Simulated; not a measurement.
The system is TcCl3, space group C2/m.

```cif
data_structure
_symmetry_space_group_name_H-M 'P 1'
_symmetry_Int_Tables_number 1
_cell_length_a 5.7098
_cell_length_b 5.7098
_cell_length_c 6.1940
_cell_angle_alpha 99.669
_cell_angle_beta 99.669
_cell_angle_gamma 116.773
_cell_volume 170.78
loop_
_atom_site_label
_atom_site_type_symbol
_atom_site_fract_x
_atom_site_fract_y
_atom_site_fract_z
_atom_site_occupancy
Tc1 Tc 0.85292 0.14708 0.00000 1
Tc2 Tc 0.14708 0.85292 0.00000 1
Cl3 Cl 0.24950 0.24950 0.26240 1
Cl4 Cl 0.75050 0.75050 0.73760 1
Cl5 Cl 0.57180 0.91000 0.22470 1
Cl6 Cl 0.09000 0.42820 0.77530 1
Cl7 Cl 0.42820 0.09000 0.77530 1
Cl8 Cl 0.91000 0.57180 0.22470 1
```

Computed with an electronic-structure code: PBEsol with U = 2 eV on Tc d; plane-wave spin-polarised DFT, collinear, default PAW files, self-consistent single point. Settings: cutoff 500 eV, 6×6×4 k-mesh, Fermi-Dirac occupations, smearing width 0.1 eV, initial order antiferro +-, supercell matrix ([1, 0, 0], [0, 1, 0], [0, 0, 1]), start orbitals atoms, PAW set dft+soft 2, starting moments 3 -3 0 0 0 0 0 0 μB. Functional: PBEsol with U = 2 eV on Tc d. The cell is a database entry; whether it is the phase that this substance takes at low temperature was not checked, so the results belong to this structure alone. The self-consistent state leaves out spin–orbit coupling, though moments sit on 4d or 5d atoms.

**Question.** Give the site moment at this level of theory.

Opposed moments of equal size cancel, so the cell has no net moment. Symmetry leaves 3 kinds of site among the 8 atoms, and equivalent atoms carry values of equal size. Of the site moment by atom, the largest in size is 1.05 μB, on Tc1.

Site moment by atom:

```
atom  site moment (μB)
 Tc1              1.05
 Tc2             -1.05
 Cl3              0.00
 Cl4              0.00
 Cl5              0.01
 Cl6              0.01
 Cl7             -0.01
 Cl8             -0.01
```

Cost of the run (SCF, PBEsol+U, spin-polarised, TcCl3, 8 atoms, k-mesh 6×6×4, cutoff 500 eV): 4.5 min of wall time on 4 threads of Arm Neoverse V1, shared host.

[Logs and program files are shortened in this print: banners, set-up blocks, solver, clock and traceback lines can be left out without a mark of their own.]

[Logs are printed without paths, hosts, clocks, repeated set-up lines and the standing remarks that a program may print on its own settings, such as how far it seeks lower states.]

[Hosts, paths, dates, database ids (printed as entryN), source tags and the programs' standing remarks are cut or masked in the printed files.]

[Where a cell is said to come from a database of computed structures, the database is the Materials Project.]
